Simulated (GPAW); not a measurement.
# Energy-loss spectra of TiTe2 at finite momentum

What would EELS show for TiTe2 at finite q?

Method: DFT, PBE, plane-wave PAW (GPAW data sets), scalar-relativistic, RPA, finite momentum transfer, in GPAW 26.7.0.

### Step 1. Set-up

It takes space group P-3m1 (No. 164, trigonal). Conventional cell: a = 3.777 Å, b = 3.777 Å, c = 6.498 Å, α = 90.00°, β = 90.00°, γ = 120.00°. Nearest to Te lie 3 Ti at 2.77 Å. Ti has 6 Te at 2.77 Å nearest. Farther neighbours and most contacts between anions are not listed.

Coordinates:

```
Te Ti
1.0
     3.77700    0.00000    0.00000
    -1.88850    3.27098    0.00000
     0.00000    0.00000    6.49800
Te Ti
2 1
Direct
  0.33333 0.66667 0.73720
  0.66667 0.33333 0.26280
  0.00000 0.00000 0.00000
```

### Step 2. Ground state

First the ground state: is it a metal or has it a gap?

This step: DFT, PBE, plane-wave PAW (GPAW data sets), scalar-relativistic, ground state (GPAW 26.7.0).

Contents of gs.py:

```python
from ase import Atoms
from ase.dft.bandgap import bandgap
from gpaw import GPAW, PW, FermiDirac

atoms = Atoms(['Te', 'Te', 'Ti'],
              cell=[[3.777000000004, 0.000000000000, 0.000000000000],
                    [-1.888500000002, 3.270977950097, 0.000000000000],
                    [0.000000000000, 0.000000000000, 6.498000000000]],
              scaled_positions=[[0.333333333333, 0.666666666667, 0.737200000000],
                                [0.666666666667, 0.333333333333, 0.262800000000],
                                [0.000000000000, 0.000000000000, 0.000000000000]],
              pbc=[True, True, True])
atoms.calc = GPAW(mode=PW(500), xc='PBE', kpts={'size': (7, 7, 4), 'gamma': True},
                  occupations=FermiDirac(0.05), maxiter=150, txt='gs.txt')
print('energy (eV)', atoms.get_potential_energy())
print('Fermi level (eV)', atoms.calc.get_fermi_level())
print('valence electrons', atoms.calc.get_number_of_electrons())
print('gap (eV)', bandgap(atoms.calc, output=None)[0])
print('direct gap (eV)', bandgap(atoms.calc, direct=True, output=None)[0])
atoms.calc.write('gs.gpw')
```

Run with:

```
$ OMP_NUM_THREADS=1 python gs.py
```

Numbers of over 12 decimals in the logs are rounded to 6 here.

The log of the run:

```text
__  _  _
 | _ |_)|_||  |
 |__||  | ||/\| - 26.7.0

Versions:
  Python: 3.12.14
  ASE:    3.29.0
  Numpy:  2.5.5
  Scipy:  1.18.1
  Libxc:  7.0.0

Input parameters:
  mode=PW(ecut=500.0),
  kpts=MonkhorstPack(size=(7, 7, 4), gamma=True),
  maxiter=150,
  occupations=Occupations(name='fermi-dirac', width=0.05, fixmagmom=False),
  xc=XC(name='PBE')

Diagonalizing LCAO Hamiltonian
Converting LCAO to pw mode

        Te

[...]
| band index |      eig [eV] | occ [0-2] |
|          0 |       -50.814 |     2.000 |
|          1 |       -27.075 |     2.000 |
|          2 |       -27.075 |     2.000 |
[...]
|         16 |         9.718 |     0.000 |
|        ... |               |           |
|         18 |        12.599 |     0.000 |

No gap
No difference between direct/indirect transitions

--- standard output ---
energy (eV) -15.160144
Fermi level (eV) 6.633295
valence electrons 24.0
gap (eV) 0.0
direct gap (eV) 0.0
[key lines of the parts left out:]
Converged in 11 steps
Free energy:     -15.165484
dipole moment: (-6.004101, -10.399408, -20.659067)  # |e|*Ang
```

The job ended after 19 s (1 thread of Arm Neoverse V1, shared host; peak memory 0.17 GiB).

Numbers from this step:

```
energy       : -15.16 eV
Fermi energy : 6.633 eV
electrons    : 24
```

There are states at the Fermi level within the smearing, so the occupations stay smeared.

### Step 3. Bands for the response

The response needs many more empty bands than the density does.

This step: DFT, PBE, plane-wave PAW (GPAW data sets), scalar-relativistic, bands at fixed density (GPAW 26.7.0).

Contents of nscf.py:

```python
from ase.dft.bandgap import bandgap
from gpaw import GPAW, FermiDirac

calc = GPAW('gs.gpw').fixed_density(kpts={'size': (10, 10, 5), 'gamma': True}, nbands=57, convergence={'bands': 51},
                                    occupations=FermiDirac(0.05), txt='nscf.txt')
print('gap (eV)', bandgap(calc, output=None)[0])
print('direct gap (eV)', bandgap(calc, direct=True, output=None)[0])
print('top band over the Fermi level (eV)', min(calc.get_eigenvalues(kpt=k)[50] for k in range(len(calc.get_ibz_k_points()))) - calc.get_fermi_level())
calc.write('full.gpw', mode='all')
```

Run with:

```
$ OMP_NUM_THREADS=1 python nscf.py
```

The log of the run:

```text
Diagonalizing LCAO Hamiltonian
Converting LCAO to pw mode
convergence criteria:
- Maximum integral of absolute [eigenst]ate change: 4e-08 eV^2 / valence electron
maximum number of iterations: 150

SCF iterations
|iter     |      energy | eigst |  dens |
|iter:   1||             | +3.62 |       |
|iter:   2||             | +2.32 |       |
|iter:   3||             | +1.35 |       |
[...]
|iter:  13||             | -6.78 |       |
|iter:  14||             | -7.26 |       |
|iter:  15||             | -7.61c|       |
SCF steps: 15
  __  _  _
 | _ |_)|_||  |
 |__||  | ||/\| - 26.7.0

Versions:
  Python: 3.12.14
  ASE:    3.29.0
  Numpy:  2.5.5
  Scipy:  1.18.1
  Libxc:  7.0.0

Input parameters:
  mode=PW(ecut=500.0),
  convergence={'bands': 51},
  gpts=array([20, 20, 35]),
  kpts=MonkhorstPack(size=(10, 10, 5), gamma=True),
  maxiter=150,
  nbands=57,
  occupations=Occupations(name='fermi-dirac', width=0.05, fixmagmom=False),
  parallel={},
  xc=XC(name='PBE')

--- standard output ---
gap (eV) 0.0
direct gap (eV) 0.0
top band over the Fermi level (eV) 26.573203
```

Wall time 2.4 min (1 thread); peak memory 0.29 GiB.

### Step 4. Loss at finite momentum

The inverse dielectric function at finite momentum is what electrons and inelastic X-rays measure.

This step: DFT, PBE, plane-wave PAW (GPAW data sets), scalar-relativistic, RPA, finite momentum transfer (GPAW 26.7.0).

Contents of eels.py:

```python
import numpy as np
from gpaw.response.df import DielectricFunction

df = DielectricFunction('full.gpw', frequencies={'type': 'nonlinear', 'domega0': 0.03, 'omega2': 8},
                        ecut=60,
                        eta=0.15,
                        nbands=51,
                        txt='df.txt')
for i, q_c in enumerate([[0.1000000000, 0.0000000000, 0.0000000000], [0.2000000000, 0.0000000000, 0.0000000000], [0.5000000000, 0.0000000000, 0.0000000000]]):
    df.get_eels_spectrum(xc='RPA', q_c=np.array(q_c), filename=f'eels_{i}.csv')
```

Run with:

```
$ OMP_NUM_THREADS=1 python eels.py
```

The log of the run:

```text
Using integrator: PointIntegrator
NonLinearFrequencyDescriptor(from 0.000 to 89.957 eV, 531 points)
Nonperiodic BCs:  [False False False]
Using integrator: PointIntegrator
NonLinearFrequencyDescriptor(from 0.000 to 89.957 eV, 531 points)
Nonperiodic BCs:  [False False False]
Using integrator: PointIntegrator

Calculating chi0 body with:
    Ground state adapter containing:
    Number of spins: 1
    Number of kpoints: 500
    Number of irreducible kpoints: 58
    Number of completely occupied states: 9
    Number of partially occupied states: 13

    Linear response parametrization:
    q_c: [0.1, 0.0, 0.0]
    Number of frequency points: 531
    Planewave cutoff: 60.0
    Number of bands: 51
    Number of planewaves: 88
    Broadening (eta): 0.15

Integrating chi0 body.

Symmetries of q_c:
    Direct symmetries (Uq -> q): 2
    Indirect symmetries (TUq -> q): 0
In total 2 allowed symmetries.

275 groups of equivalent kpoints. 45.000000% reduction.

Integral kind: spectral function
```

Run time: 95 s. Hardware: 1 thread; peak memory 0.42 GiB.

This step gave:

* centre of weight of the strongest loss peak in the window: 18.40 eV

The momentum lies along (0.87, 0.50, 0.00); shown as far as the bands summed reach, 26 eV; sum at mesh points, not converged in k. Table of loss function −Im 1/ε(q,E) by energy loss; read off at these points:

```tsv
energy loss (eV)	q = 0.19 Å⁻¹	q = 0.38 Å⁻¹	q = 0.96 Å⁻¹
0.0	0	0	0
1.0	0.0272	0.0225	0.00917
2.0	0.0740	0.0550	0.0323
3.0	0.0991	0.0870	0.0670
4.0	0.117	0.110	0.0921
5.0	0.166	0.157	0.145
6.0	0.259	0.237	0.189
7.0	0.194	0.240	0.201
8.0	0.204	0.190	0.238
9.0	0.253	0.214	0.201
10.0	0.298	0.267	0.239
11.0	0.397	0.384	0.292
12.0	0.512	0.471	0.327
13.0	0.660	0.582	0.384
14.0	0.769	0.687	0.473
15.0	1.01	0.924	0.541
16.0	1.36	1.22	0.603
17.0	2.21	1.89	0.777
18.0	3.17	3.03	1.22
18.5	3.48	3.22	1.22
19.0	3.02	2.77	1.29
20.0	2.05	2.11	1.51
21.0	1.28	1.53	1.67
21.5	1.02	1.30	1.81
22.0	0.972	1.08	1.76
23.0	0.796	0.874	1.68
24.0	0.585	0.686	1.37
25.0	0.466	0.525	0.997
26.0	0.383	0.427	0.738
```

The loss function −Im 1/ε(q,E) (q = 0.19 Å⁻¹) has its highest peak at 18.5 eV.

### Step 5. Results

```json
{
  "centre of weight of the strongest loss peak in the window (loss at finite momentum, q = 0.19 per Å)": "18.4 eV"
}
```

At q = 0.19 Å⁻¹ the loss function has distinct maxima near 18.5 eV. Heights and fine structure depend on the k-mesh and the broadening typed. Spin-orbit coupling is left out although heavy atoms are present. The window ends at 26 eV, and stronger loss can lie above it. 

[Machine, clock and banner lines and Python warnings are left out of the logs.]

[Logs are printed without paths, hosts, clocks, repeated set-up lines and the standing remarks that a program may print on its own settings, such as how far it seeks lower states.]

[Hosts, paths, dates, database ids (printed as entryN), source tags and the programs' standing remarks are cut or masked in the printed files.]
